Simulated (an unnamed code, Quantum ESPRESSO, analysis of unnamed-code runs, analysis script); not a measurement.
# C_N in AlN (P6_3mc): levels and formation energies (Quantum ESPRESSO)

Aim: transition levels and formation energies of C_N in AlN (P6_3mc), from a cell of 72 host atoms with 1 N taken out and 1 C put in.

Method: Quantum ESPRESSO plane-wave DFT, PBEsol, GBRV 1.5 PBEsol potentials, in Quantum ESPRESSO 7.5.

### 1. The starting structure

The cell holds 72 atoms: 36 Al, 35 N and 1 C. Cell: a = 9.345 Å, b = 9.345 Å, c = 9.978 Å, α = 90.0°, β = 90.0°, γ = 120.0°. It derives from AlN (space group P6_3mc). Nearest the centre at fractional (0.556, 0.444, 0.440): C35 at 0.00 Å, Al58 at 1.89 Å, Al26 at 1.89 Å, Al34 at 1.89 Å, Al33 at 1.90 Å, N64 at 3.08 Å, N60 at 3.08 Å, N32 at 3.08 Å.

Structure file:

```xyz
72
Lattice="9.3450 0.0000 0.0000 -4.6725 8.0930 0.0000 0.0000 0.0000 9.9778" Properties=species:S:1:pos:R:3 pbc="T T T"
Al    1.5575    0.8992    2.4901
Al    0.0000    1.7984    4.9845
N     1.5575    0.8992    4.3946
N     0.0000    1.7984    1.9002
Al    1.5575    0.8992    7.4790
Al    0.0000    1.7984    9.9734
N     1.5575    0.8992    9.3835
N     0.0000    1.7984    6.8891
Al    0.0000    3.5969    2.4901
Al   -1.5575    4.4961    4.9845
N     0.0000    3.5969    4.3946
N    -1.5575    4.4961    1.9002
Al    0.0000    3.5969    7.4790
Al   -1.5575    4.4961    9.9734
N     0.0000    3.5969    9.3835
N    -1.5575    4.4961    6.8891
Al   -1.5575    6.2945    2.4901
Al   -3.1150    7.1938    4.9845
N    -1.5575    6.2945    4.3946
N    -3.1150    7.1938    1.9002
Al   -1.5575    6.2945    7.4790
Al   -3.1150    7.1938    9.9734
N    -1.5575    6.2945    9.3835
N    -3.1150    7.1938    6.8891
Al    4.6725    0.8992    2.4901
Al    3.1150    1.7984    4.9845
N     4.6725    0.8992    4.3946
N     3.1150    1.7984    1.9002
Al    4.6725    0.8992    7.4790
Al    3.1150    1.7984    9.9734
N     4.6725    0.8992    9.3835
N     3.1150    1.7984    6.8891
Al    3.1150    3.5969    2.4901
Al    1.5575    4.4961    4.9845
C     3.1150    3.5969    4.3946
N     1.5575    4.4961    1.9002
Al    3.1150    3.5969    7.4790
Al    1.5575    4.4961    9.9734
N     3.1150    3.5969    9.3835
N     1.5575    4.4961    6.8891
Al    1.5575    6.2945    2.4901
Al    0.0000    7.1938    4.9845
N     1.5575    6.2945    4.3946
N     0.0000    7.1938    1.9002
Al    1.5575    6.2945    7.4790
Al    0.0000    7.1938    9.9734
N     1.5575    6.2945    9.3835
N     0.0000    7.1938    6.8891
Al    7.7875    0.8992    2.4901
Al    6.2300    1.7984    4.9845
N     7.7875    0.8992    4.3946
N     6.2300    1.7984    1.9002
Al    7.7875    0.8992    7.4790
Al    6.2300    1.7984    9.9734
N     7.7875    0.8992    9.3835
N     6.2300    1.7984    6.8891
Al    6.2300    3.5969    2.4901
Al    4.6725    4.4961    4.9845
N     6.2300    3.5969    4.3946
N     4.6725    4.4961    1.9002
Al    6.2300    3.5969    7.4790
Al    4.6725    4.4961    9.9734
N     6.2300    3.5969    9.3835
N     4.6725    4.4961    6.8891
Al    4.6725    6.2945    2.4901
Al    3.1150    7.1938    4.9845
N     4.6725    6.2945    4.3946
N     3.1150    7.1938    1.9002
Al    4.6725    6.2945    7.4790
Al    3.1150    7.1938    9.9734
N     4.6725    6.2945    9.3835
N     3.1150    7.1938    6.8891
```

The host's dielectric constants go in as inputs: (4.51, 4.51, 4.73) along x, y and z for the electrons alone, (8.19, 8.19, 9.69) along x, y and z with the ions, computed on the host (DFPT, PBEsol, ph.x of Quantum ESPRESSO).

The cell's shortest repeat is 9.3 Å.

### 2. Quantum ESPRESSO: the charge states

Each charge needs its own total energy at its own relaxed structure. Quantum ESPRESSO starts from the structures that the unnamed code relaxed in the same cell. A uniform background keeps charged cells neutral.

Method: Quantum ESPRESSO plane-wave DFT, PBEsol, GBRV 1.5 PBEsol potentials. One state in full; the table below says how the others differ.

File pw.in:

```
&CONTROL
  calculation = 'relax'
  prefix = 'pwscf'
  outdir = './tmp'
  pseudo_dir = './pseudo'
  tprnfor = .true.
  disk_io = 'low'
  nstep = 70
  forc_conv_thr = 0.00078
  etot_conv_thr = 0.0001
/
&SYSTEM
  ibrav = 0
  nat = 72
  ntyp = 3
  ecutwfc = 40
  ecutrho = 324
  nbnd = 148
  occupations = 'fixed'
  tot_charge = -1
  nosym = .true.
/
&ELECTRONS
  conv_thr = 7d-08
  electron_maxstep = 100
  mixing_beta = 0.5
/
&IONS
  ion_dynamics = 'bfgs'
/
ATOMIC_SPECIES
Al    26.9815 al_pbesol_v1.uspp.F.UPF
N     14.0070 n_pbesol_v1.2.uspp.F.UPF
C     12.0110 c_pbesol_v1.2.uspp.F.UPF
CELL_PARAMETERS angstrom
   9.3449669604   -0.0000000009    0.0000000000
  -4.6724836302    8.0929788684    0.0000000000
   0.0000000000    0.0000000000    9.9778324024
ATOMIC_POSITIONS crystal
Al     0.2237054672    0.1118134202    0.2504957549
Al     0.1125331526    0.2230730700    0.4990598416
[... 23 atom lines left out ...]
Al     0.4444192907    0.2223279279    0.5004936404
[... 1 atom line left out ...]
N      0.4438285125    0.2205514009    0.1865170312
[... 3 atom lines left out ...]
N      0.4425714307    0.2180719494    0.6934814942
Al     0.5554794125    0.4444436422    0.2512777224
Al     0.4441495720    0.5557617588    0.5005298558
C      0.5551486389    0.4448098287    0.4427624510
N      0.4438206526    0.5561388666    0.1865248114
Al     0.5554359488    0.4444932346    0.7429413036
[... 2 atom lines left out ...]
N      0.4424879593    0.5573932190    0.6935016172
[... 17 atom lines left out ...]
Al     0.7776099504    0.5555189982    0.5004767901
[... 1 atom line left out ...]
N      0.7793675989    0.5560766109    0.1865159033
[... 3 atom lines left out ...]
N      0.7818432534    0.5573707159    0.6934665626
[... 7 atom lines left out ...]
N      0.7778033675    0.8886790328    0.6904742130
K_POINTS crystal
1
0.25 0.25 0.25 1.0
```

File pp_potential.in:

```
&INPUTPP
  prefix = 'pwscf'
  outdir = './tmp'
  filplot = 'potential.dat'
  plot_num = 11
/
&PLOT
  nfile = 1
  filepp(1) = 'potential.dat'
  iflag = 3
  output_format = 6
  fileout = 'potential.cube'
/
```

Started as:

```console
> OMP_NUM_THREADS=1 mpirun -n 4 pw.x -in pw.in > pw.out
> OMP_NUM_THREADS=1 mpirun -n 4 pp.x -in pp_potential.in > pp_potential.out
```

The log of the run:

```text
[shortened: banners, details of potentials and solvers, and blank lines are left out]
     bravais-lattice index     =            0
     lattice parameter (alat)  =      17.6594  a.u.
     unit-cell volume          =    5092.3586 (a.u.)^3
     number of atoms/cell      =           72
     number of atomic types    =            3
     number of electrons       =       288.00
     number of Kohn-Sham states=          148
     kinetic-energy cutoff     =      40.0000  Ry
     charge density cutoff     =     324.0000  Ry
     scf convergence threshold =      7.0E-08
     mixing beta               =       0.5000
     number of iterations used =            8  plain     mixing
     energy convergence thresh.=      1.0E-04
     force convergence thresh. =      7.8E-04
     Exchange-correlation= SLA  PW   PSX  PSC
                           (   1   4  10   8   0   0   0)
     nstep                     =           70
     crystal axes: (cart. coord. in units of alat)
               a(1) = (   1.000000  -0.000000   0.000000 )
               a(2) = (  -0.500000   0.866025   0.000000 )
               a(3) = (   0.000000   0.000000   1.067723 )
     PseudoPot. # 1 for Al read from file:
     al_pbesol_v1.uspp.F.UPF
     Pseudo is Ultrasoft + core correction, Zval =  3.0
[...]
PseudoPot. # 2 for N  read from file:
     n_pbesol_v1.2.uspp.F.UPF
     Pseudo is Ultrasoft + core correction, Zval =  5.0
     PseudoPot. # 3 for C  read from file:
     c_pbesol_v1.2.uspp.F.UPF
     Pseudo is Ultrasoft + core correction, Zval =  4.0
     atomic species   valence    mass     pseudopotential
     Al                3.00    26.98150     Al( 1.00)
     N                 5.00    14.00700     N ( 1.00)
     C                 4.00    12.01100     C ( 1.00)
     No symmetry found
     site n.     atom                  positions (alat units)
         1        Al     tau(   1) = (   0.1677988   0.0968333   0.2674600  )
[...]
number of k points=     1
                       cart. coord. in units 2pi/alat
        k(    1) = (   0.2500000   0.4330127   0.2341432), wk =   2.0000000
     Dense  grid:   501253 G-vectors     FFT dimensions: ( 108, 108, 120)
     Smooth grid:   173997 G-vectors     FFT dimensions: (  72,  72,  75)
     starting charge     286.9149, renormalised to     288.0000
     Self-consistent Calculation
     iteration #  1     ecut=    40.00 Ry     beta= 0.50
     total energy              =    -955.57165146 Ry
     estimated scf accuracy    <      19.79621470 Ry
     iteration #  2     ecut=    40.00 Ry     beta= 0.50
[...]
total energy              =    -961.50299208 Ry
     estimated scf accuracy    <       0.00000016 Ry
     iteration # 13     ecut=    40.00 Ry     beta= 0.50
[...]
k = 0.2500 0.4330 0.2341 ( 21770 PWs)   bands (ev):
    -7.9261  -7.6304  -7.5417  -7.4529  -7.1994  -7.0662  -6.7579  -6.7315
[...]
highest occupied, lowest unoccupied level (ev):     7.6231   12.0738
!    total energy              =    -961.50299209 Ry
     estimated scf accuracy    <       0.00000001 Ry
[...]
convergence has been achieved in  13 iterations
     Forces acting on atoms (cartesian axes, Ry/au):
     atom    1 type  1   force =    -0.00012838    0.00003500   -0.00000935
[...]
Total force =     0.002310     Total SCF correction =     0.000107
[...]
bfgs converged in   1 scf cycles and   0 bfgs steps
[...]
End of BFGS Geometry Optimization
     Final energy             =    -961.5029920875 Ry
[...]
ATOMIC_POSITIONS (crystal)
Al               0.2237054672        0.1118134202        0.2504957549
[...]
JOB DONE.
```

Run time: 40 s. Hardware: 4 MPI ranks of Intel Xeon 6975P-C (Granite Rapids), shared host; peak memory 1 GiB.

The runs, on 4 MPI ranks of Intel Xeon 6975P-C (Granite Rapids), shared host:

```csv
charge,moment held (μB),k-points,occupations,outcome,force calls,largest force component (eV/Å),time
−1,no spin,"one point at (¼, ¼, ¼)",fixed,converged,1,0.014,40 s
+1,no spin,"one point at (¼, ¼, ¼)",fixed,converged,2,0.019,67 s
0,1,"one point at (¼, ¼, ¼)",fixed,converged,1,0.015,78 s
```

### 3. Corrections and levels

A charged cell interacts with its periodic copies and the background. The energy of a point charge, screened by the host's static dielectric constant, removes the leading part. The potential at far atoms (Gaussian weight of 0.7 Å), less the host's and less the model's, gives a shift, which enters times the charge.

The host is the defect-free supercell at the same k-points; band edges come from the unit cell, dense mesh. Chemical potentials: Al (fcc), C (diamond) and N (N2 molecule), in the same program.

Quantum ESPRESSO, by state, in eV:

```
charge  moment (μB)  energy over the host, electrons at the valence top  point-charge term  shift at far sites  its spread  correction
    −1            0                                             122.947              0.261               0.002       0.032       0.259
    +1            0                                             122.326              0.261              -0.100       0.057       0.161
     0            1                                             122.323              0.000              -0.033       0.020       0.000
```

Potentials at atomic sites for charge −1, some of the atoms:

```
atom  distance from the model charge, at the starting site (Å)  potential less the host's (eV)  point-charge model (eV)
Al33                                                     1.887                           0.565                    0.423
 N36                                                     3.113                           0.116                    0.065
 N32                                                     3.119                           0.011                    0.063
 N43                                                     3.143                           0.057                    0.048
Al65                                                     3.637                          -0.021                   -0.008
 Al9                                                     3.638                          -0.022                   -0.008
  N8                                                     4.377                          -0.083                   -0.064
Al29                                                     4.391                          -0.099                   -0.065
Al38                                                     4.772                          -0.041                   -0.063
 N44                                                     5.370                          -0.050                   -0.086
 N24                                                     5.376                          -0.114                   -0.086
 Al6                                                     5.676                          -0.138                   -0.111
 N71                                                     5.885                          -0.114                   -0.104
Al21                                                     6.217                          -0.139                   -0.110
 N55                                                     7.344                          -0.121                   -0.130
```

Levels between the charges obtained, the lowest state of each, in eV from the valence top:

```
 level  corrected  uncorrected
(+1/0)     -0.164       -0.003
(0/−1)      0.883        0.624
```

Limit set by the element alone; other compounds of these elements are not counted. Chemical potentials from the elements' reference states: Al 0.00 eV, N -2.98 eV, C 0.00 eV. Formation energies (Al-rich), with the Fermi level at the valence top and at the conduction bottom (gap 4.08 eV):

| charge | at valence top (eV) | at conduction bottom (eV) | correction included (eV) |
| --- | --- | --- | --- |
| +1 | 2.31 | 6.38 | 0.16 |
| 0 | 2.14 | 2.14 | 0.00 |
| −1 | 3.03 | -1.05 | 0.26 |

```csv
Fermi level (eV),lowest formation energy (eV)
0.00,2.14
0.37,2.14
0.74,2.14
1.11,1.92
1.48,1.55
1.85,1.18
2.22,0.80
2.59,0.43
2.96,0.06
3.33,-0.31
3.71,-0.68
4.08,-1.05
```

Limit set by the element alone; other compounds of these elements are not counted. Chemical potentials from the elements' reference states: N 0.00 eV, Al -2.98 eV, C 0.00 eV. Formation energies (N-rich), with the Fermi level at the valence top and at the conduction bottom (gap 4.08 eV):

```csv
charge,at valence top (eV),at conduction bottom (eV),correction included (eV)
+1,5.29,9.37,0.16
0,5.13,5.13,0.00
−1,6.01,1.93,0.26
```

Fermi level (eV), lowest formation energy (eV) and a bar from the least value:
```
     0.00       5.13 ##############################
     0.37       5.13 ##############################
     0.74       5.13 ##############################
     1.11       4.90 ############################
     1.48       4.53 ########################
     1.85       4.16 #####################
     2.22       3.79 #################
     2.59       3.42 ##############
     2.96       3.05 ##########
     3.33       2.68 #######
     3.71       2.31 ###
     4.08       1.93
```

### 4. Summary of results

* gap of the host: 4.08 eV
* level (0/minus 1): 0.88 eV above the valence top
* formation energy at charge 0, Fermi level at the valence top, the exchanged atoms from their elements: 5.13 eV
* formation energy at charge minus 1, Fermi level at the valence top, the exchanged atoms from their elements: 6.01 eV

In words: With Quantum ESPRESSO, C_N has (0/−1) at 0.88 eV above the valence top, in a gap of 4.08 eV (charges −1 to +1 were run). The largest correction, 0.259 eV at charge −1, is 0.261 eV from the point charge and -0.002 eV from the shift. Of the steps between neighbouring charges, (+1/0) (-0.16 eV) lies outside the gap. Where such a step puts a carrier into a host band, it costs more at these k-points than at the band edge (no band-filling term is applied), and its value means little; where the carrier stays bound, the too small gap or a large relaxation puts the step outside. At this k-point the host supercell misses the unit cell's energy on a dense mesh by 0.016 eV an atom, so the levels may move on a mesh. At charge +1 filled and empty levels lie within 0.3 eV and only the state without spin was run, so a spin-aligned state could be lower. Under Al-rich conditions the lowest formation energy of the charges run is negative for Fermi levels from 3.03 to 4.08 eV. The foreign element is taken from its own standard phase; compounds that it forms with the host's elements would lower its chemical potential, for oxides and fluorides by several eV, and raise these energies as much. The elemental reference is the N2 molecule, taken at 0 K, with no correction of the binding and no zero-point energy. Limits: one k-point off the zone centre stands for the whole zone; the host was not tested for a distortion of lower energy; PBEsol makes the gap too small and tends to spread out bound carriers.

[Logs are printed without paths, hosts, clocks, repeated set-up lines and the standing remarks that a program may print on its own settings, such as how far it seeks lower states.]

[Hosts, paths, dates, database ids (printed as entryN), source tags and the programs' standing remarks are cut or masked in the printed files.]

[Where a table of states has a column of steps, it counts the stored structures, which are thinned; the runs took as many ionic steps or more.]

[For some hosts the program warned that the k-mesh of the response run may be too coarse for force constants and the static dielectric constant; such warnings are not shown here.]
